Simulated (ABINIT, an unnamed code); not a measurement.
# Ca2H6Os (Fm-3m): bands and cutoff in G0W0 with ABINIT, part 2 of 2

Aim: raise bands and screening cutoff together for Ca2H6Os (Fm-3m) and follow gap.

ABINIT 10.8.3.22 (patched build); PBEsol and many-body steps on it, plane waves. Known limits of the many-body steps: not at the basis limit; no spin polarisation; d states lean on the start; no spin-orbit coupling; coarse k mesh.

So far. Step 3 (Screening, 2×2×2 mesh, 40 bands, screening to 62.6 eV): Local fields lower ε∞ by 15 %. On a Γ-centred mesh this coarse the value itself is usually too large, while a short band sum pulls it down. Step 4 (40 bands, 62.6 eV): The gap on the mesh goes from 2.60 eV to 3.82 eV, a correction of +1.22 eV.

### 6. 83 bands, 114.3 eV

This step: G0W0 on PBEsol, plane waves, norm-conserving pseudopotentials.

File run.abi:

```
acell 3*1.0 Angstrom
rprim 
  0.000000000000 3.614821300000 3.614821300000
  3.614821300000 0.000000000000 3.614821300000
  3.614821300000 3.614821300000 0.000000000000
ntypat 3
znucl 20 1 76
natom 9
typat 1 1 2 2 2 2 2 2 3
xred 
  0.250000000000 0.250000000000 0.250000000000
  0.750000000000 0.750000000000 0.750000000000
  0.762819760000 0.237180240000 0.237180240000
  0.237180240000 0.762819760000 0.762819760000
  0.237180240000 0.762819760000 0.237180240000
  0.762819760000 0.237180240000 0.762819760000
  0.237180240000 0.237180240000 0.762819760000
  0.762819760000 0.762819760000 0.237180240000
  0.000000000000 0.000000000000 0.000000000000
pp_dirpath "pseudos"
pseudos "Ca.upf, H.upf, Os.upf"
ecut 33
ngkpt 2 2 2
nshiftk 1
shiftk 0 0 0
kptopt 1
chksymbreak 0
istwfk *1
occopt 1
irdwfk 1
optdriver 4
nband 83
gwcalctyp 0
ecutsigx 33
symsigma 1
nkptgw 2
kptgw 
  0.5000000000 0.5000000000 0.0000000000
  0.0000000000 0.0000000000 0.0000000000
bdgw 
  20 23
  19 23
ecuteps 4.2
irdscr 1
ppmodel 1
indata_prefix "in"
outdata_prefix "out"
tmpdata_prefix "tmp"
```

The run is started by

```
$ abinit run.abi > log
```

Numbers of over 12 decimals in the logs are rounded to 6 here.

The program printed:

```text
.Version 10.8.3.22 of ABINIT. v10.8.2 released Aug 2026.

 Symmetries : space group Fm -3 m (#225); Bravais cF (face-center cubic)
[... echo of the input left out ...]
== DATASET  1 ==================================================================
-   mpi_nproc: 1, omp_nthreads: -1 (-1 if OMP is not activated)

--- !DatasetInfo
iteration_state: {dtset: 1, }
dimensions: {natom: 9, nkpt: 3, mband: 83, nsppol: 1, nspinor: 1, nspden: 1, mpw: 5817, }
cutoff_energies: {ecut:  33.0, pawecutdg:  -1.0, }
electrons: {nelect:   4.20000000E+01, charge:   0.00000000E+00, occopt:   1.00000000E+00, tsmear:   1.00000000E-02, }

 SIGMA: Calculation of the GW corrections

 Based on a program developped by R.W. Godby, V. Olevano, G. Onida, and L. Reining.
 Incorporated in ABINIT by V. Olevano, G.-M. Rignanese, and M. Torrent.
.Using double precision arithmetic ; gwpc =  8

[... cell and pseudopotentials left out ...]
--------------------------------------------------------------------------------

 ==== K-mesh for the wavefunctions ====
 Number of points in the irreducible wedge :     3
[... list of points left out ...]
 Together with 48 symmetry operations and time-reversal symmetry
 yields     8 points in the full Brillouin Zone.

 ==== Q-mesh for screening function ====
 Number of points in the irreducible wedge :     3
[... list of points left out ...]
 Together with 48 symmetry operations and time-reversal symmetry
 yields     8 points in the full Brillouin Zone.

 vcoul_init : cutoff-mode = AUXILIARY_FUNCTION
 q-points for optical limit:   1
     1)      0.000010    0.000020    0.000030
 setmesh: FFT mesh size selected  =    50x   50x   50
          total number of points  =       125000

 Number of electrons calculated from density =   42.0000; Expected =   42.0000
[...]
number of omega for Sigma on real axis              0
 max omega for Sigma on real axis  [eV]           0.00
 zcut for avoiding poles [eV]                     0.10

 EPSILON^-1 parameters (SCR file):
 dimension of the eps^-1 matrix on file            259
 dimension of the eps^-1 matrix used               259
 number of plane-waves for wavefunctions          5817
 number of bands                                    83
 number of q-points in IBZ                           3
 number of frequencies                               2
 number of real frequencies                          1
 number of imag frequencies                          1

 matrix elements of self-energy operator (all in [eV])

 Perturbative Calculation

--- !SelfEnergy_ee
iteration_state: {dtset: 1, }
kpoint     : [   0.500,    0.500,    0.000, ]
spin       : 1
KS_gap     :    2.604
QP_gap     :    3.834
Delta_QP_KS:    1.230
data: !SigmaeeData |
     Band     E0 <VxcDFT>   SigX SigC(E0)      Z dSigC/dE  Sig(E)    E-E0       E
       20   4.616 -17.054 -19.640   3.181   0.799  -0.252 -16.579   0.475   5.091
       21   4.616 -17.054 -19.640   3.181   0.799  -0.252 -16.579   0.475   5.091
       22   7.221 -13.746  -8.661  -3.030   0.829  -0.206 -12.042   1.705   8.925
[...]
--- !SelfEnergy_ee
iteration_state: {dtset: 1, }
kpoint     : [   0.000,    0.000,    0.000, ]
spin       : 1
KS_gap     :    4.543
QP_gap     :    6.528
Delta_QP_KS:    1.985
data: !SigmaeeData |
     Band     E0 <VxcDFT>   SigX SigC(E0)      Z dSigC/dE  Sig(E)    E-E0       E
[...]
22   8.990 -14.735  -8.063  -3.825   0.821  -0.218 -12.398   2.338  11.327
       23   8.990 -14.735  -8.063  -3.825   0.821  -0.218 -12.398   2.338  11.327

== END DATASET(S) ==============================================================
================================================================================

 -outvars: echo values of variables after computation  --------
           etotal      0.0000000000E+00
            nband          83
             nkpt           3
          spgroup         225
 [... the other variables as echoed above ...]

 Calculation completed.
```

Hardware: 1 MPI rank of Intel Xeon Platinum 8559C (Emerald Rapids), shared host.

Numbers from this step:

| Quantity | Value |
| --- | --- |
| G0W0 gap on the points computed | 3.834 eV |
| starting gap on the mesh | 2.604 eV |
| k of the valence top | 0.5, 0.5, 0 |
| k of the conduction bottom | 0.5, 0.5, 0 |
| Z at the valence top | 0.799 |
| Z at the conduction bottom | 0.829 |
| least direct G0W0 gap on the computed points | 3.834 eV |

Against G0W0 in ABINIT (2×2×2 mesh, 40 bands, screening to 62.6 eV, Godby-Needs plasmon pole), the gap moves by +0.013 eV.

### 7. Screening, 2×2×2 mesh, 174 bands, screening to 176.9 eV

This step: RPA screening on PBEsol, plane waves, norm-conserving pseudopotentials.

Changes to run.abi since step 6:

```diff
@@ -30,17 +30,8 @@
 irdwfk 1
-optdriver 4
-nband 83
-gwcalctyp 0
-ecutsigx 33
-symsigma 1
-nkptgw 2
-kptgw 
-  0.5000000000 0.5000000000 0.0000000000
-  0.0000000000 0.0000000000 0.0000000000
-bdgw 
-  20 23
-  19 23
-ecuteps 4.2
-irdscr 1
-ppmodel 1
+optdriver 3
+nband 174
+ecuteps 6.5
+inclvkb 2
+awtr 1
+symchi 1
 indata_prefix "in"
```

The run is started by

```
$ abinit run.abi > log
```

The program printed:

```text
.Version 10.8.3.22 of ABINIT. v10.8.2 released Aug 2026.

 Symmetries : space group Fm -3 m (#225); Bravais cF (face-center cubic)
[... echo of the input left out ...]
== DATASET  1 ==================================================================
-   mpi_nproc: 1, omp_nthreads: -1 (-1 if OMP is not activated)

--- !DatasetInfo
iteration_state: {dtset: 1, }
dimensions: {natom: 9, nkpt: 3, mband: 174, nsppol: 1, nspinor: 1, nspden: 1, mpw: 5817, }
cutoff_energies: {ecut:  33.0, pawecutdg:  -1.0, }
[...]
--------------------------------------------------------------------------------
[... chi0 elements left out ...]
 For q-point:  0.000010 0.000020 0.000030
  dielectric constant =   4.7417
  dielectric constant without local fields =   5.7447

  Average fulfillment of the sum rule on Im[epsilon] for q-point    1 :     73.42  [%]
[... wings left out ...]
  q-point number  2        q = ( 0.500000, 0.000000, 0.000000) [r.l.u.]
--------------------------------------------------------------------------------
[... chi0 elements left out ...]
  Average fulfillment of the sum rule on Im[epsilon] for q-point    2 :     78.14  [%]

 [... 1 further q-points ...]
```

This step gave:

```
ε∞ with local fields, on this mesh, along the program's q direction : 4.742
the same without local fields                                       : 5.745
plasma frequency                                                    : 24.76 eV
plane waves in the screening matrix                                 : 531
```

### 8. 174 bands, 176.9 eV

This step: G0W0 on PBEsol, plane waves, norm-conserving pseudopotentials.

Changes to run.abi since step 7:

```diff
@@ -30,8 +30,17 @@
 irdwfk 1
-optdriver 3
+optdriver 4
 nband 174
+gwcalctyp 0
+ecutsigx 33
+symsigma 1
+nkptgw 2
+kptgw 
+  0.5000000000 0.5000000000 0.0000000000
+  0.0000000000 0.0000000000 0.0000000000
+bdgw 
+  20 23
+  19 23
 ecuteps 6.5
-inclvkb 2
-awtr 1
-symchi 1
+irdscr 1
+ppmodel 1
 indata_prefix "in"
```

The run is started by

```
$ abinit run.abi > log
```

The program printed:

```text
.Version 10.8.3.22 of ABINIT. v10.8.2 released Aug 2026.

 Symmetries : space group Fm -3 m (#225); Bravais cF (face-center cubic)
[... echo of the input left out ...]
== DATASET  1 ==================================================================
-   mpi_nproc: 1, omp_nthreads: -1 (-1 if OMP is not activated)

--- !DatasetInfo
iteration_state: {dtset: 1, }
dimensions: {natom: 9, nkpt: 3, mband: 174, nsppol: 1, nspinor: 1, nspden: 1, mpw: 5817, }
cutoff_energies: {ecut:  33.0, pawecutdg:  -1.0, }
[...]
Band     E0 <VxcDFT>   SigX SigC(E0)      Z dSigC/dE  Sig(E)    E-E0       E
[...]
22   8.990 -14.735  -8.063  -4.308   0.815  -0.226 -12.807   1.928  10.918
       23   8.990 -14.735  -8.063  -4.308   0.815  -0.226 -12.807   1.928  10.918

== END DATASET(S) ==============================================================
================================================================================

 -outvars: echo values of variables after computation  --------
           etotal      0.0000000000E+00
            nband         174
             nkpt           3
          spgroup         225
 [... the other variables as echoed above ...]

 Calculation completed.
```

Hardware: 1 MPI rank.

Numbers from this step:

```yaml
g0w0_gap_on_the_points_computed: 3.878 eV
starting_gap_on_the_mesh: 2.604 eV
k_of_the_valence_top: 0.5, 0.5, 0
k_of_the_conduction_bottom: 0.5, 0.5, 0
least_direct_g0w0_gap_on_the_computed_points: 3.878 eV
```

Against G0W0 in ABINIT (2×2×2 mesh, 83 bands, screening to 114.3 eV, Godby-Needs plasmon pole), the gap moves by +0.044 eV.

### 9. Side by side

```csv
run,mesh,bands,screening cutoff (eV),DFT gap (eV),gap on the mesh (eV),direct (eV),ε∞ used
"40 bands, 62.6 eV",2×2×2,40,62.6,2.604,3.821,3.821,4.68
"83 bands, 114.3 eV",2×2×2,83,114.3,2.604,3.834,3.834,4.73
"174 bands, 176.9 eV",2×2×2,174,176.9,2.604,3.878,3.878,4.74
```

### 10. Summary of results

| Property | Result |
| --- | --- |
| 40 bands, 62.6 eV | 3.821 eV |
| 83 bands, 114.3 eV | 3.834 eV |
| 174 bands, 176.9 eV | 3.878 eV |
| known limits | not at the basis limit; no spin polarisation; d states lean on the start; no spin-orbit coupling; coarse k mesh |

In words: From the first rung to the last the gap moves by +0.06 eV. The steps are not yet shrinking, so no limit is drawn. In the G0W0 runs levels were corrected at 2 k points alone, so a gap called «on the mesh» is the least over those, and an edge elsewhere would be missed. The 2×2×2 mesh is coarse for this cell, which bears on the long-range parts of exchange and screening. The runs have no spin polarisation. For a closed low-spin shell that is the natural state; where a d or f shell is open it is a constraint, and the gap is then not the crystal's own. With d states at the gap, one-shot GW leans hard on its start. The many-body steps are scalar-relativistic: spin-orbit coupling is not in them.

[Paths, hosts, dates, memory and timing lines, banners, echoed tables and standing remarks are left out of the program output.]

[Logs are printed without paths, hosts, clocks, repeated set-up lines and the standing remarks that a program may print on its own settings, such as how far it seeks lower states.]

[Runs of the session that timed out or met a known fault of the program may be left out.]

[Hosts, paths, dates, database ids (printed as entryN), source tags and the programs' standing remarks are cut or masked in the printed files.]

[G0W0 gaps are taken among the corrected bands and points alone; a level outside them can change the order at an edge.]

[Where the unnamed code stands beside ABINIT at settings called matched, ABINIT's density can come from a denser mesh and the files from another edition; pairs whose starting gaps differed by over 0.03 eV were left out, so agreement reads better than it is.]
